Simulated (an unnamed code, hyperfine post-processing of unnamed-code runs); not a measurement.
# A contact shift by hand: 39K in KMnF3

A spin-polarised calculation (DFT, PBEsol+U, plane-wave PAW, default files (PAW set soft_2), collinear spin, scalar-relativistic; the unnamed code) with all Mn moments parallel (S = 2.5 each) puts a spin density ρ↑ − ρ↓ of -0.00933 e/Å³, counted along the moments, at one K nucleus (8 Mn through links of 81 to 89° (14) and 95 to 99° (10)). Take g = 2, spin-only moments and Θ = 0 K (a pure Curie law); γ/2π of 39K is 1.9893 MHz/T.

**Task.** Find the contact field, the hyperfine constant and the contact shift at 320 K and 360 K, supposing that the crystal is a paramagnet with these local moments at both.

1. A spin density ρ_s carries a moment density μB ρ_s, and the contact field is B_c = (2μ₀/3) μB ρ_s. For 1 e/Å³ that is 7.769 T, so B_c = -0.07248 T.

2. With H = A S·I summed over the ions, A = γB_c/(2πS) = 1.9893 × −0.07248 / 2.5 = -0.0577 MHz.

3. In a field B0 the paramagnet reaches only a fraction of saturation, M/M_sat = g μB (S + 1) B0 / [3 k_B (T − Θ)]. At 320 K this is 4.8979e-03 per tesla, or 5.73 % at 11.7 T.

4. The shift is that fraction of B_c over B0, so B0 drops out: δ = -0.07248 × 4.8979e-03 × 10⁶ = -355 ppm at 320 K.

5. At 360 K it scales by (320 − Θ)/(360 − Θ) = 0.889, to -316 ppm.

6. The sign says that the spin at the nucleus is opposite to the Mn moments, as where spin polarisation outweighs delocalisation. Over this level and the 2 others of the session's ladder with the same moment and an open gap (any hybrids aside), the field runs from -0.201 to -0.0725 T. Spin flips in this cell gave a rough Θ of -140 K, not relied on, which would scale the first shift by 0.70. Orbital and pseudocontact parts are not included.

Run time: 13 s on 4 threads of Arm Neoverse V2, shared host (unnamed code, SCF and fields at the nuclei, PBEsol+U, spin-polarised, KMnF3, 10 atoms, k-mesh 5×5×5, cutoff 420 eV).

[Hosts, paths, dates, database ids (printed as entryN), source tags and the programs' standing remarks are cut or masked in the printed files.]
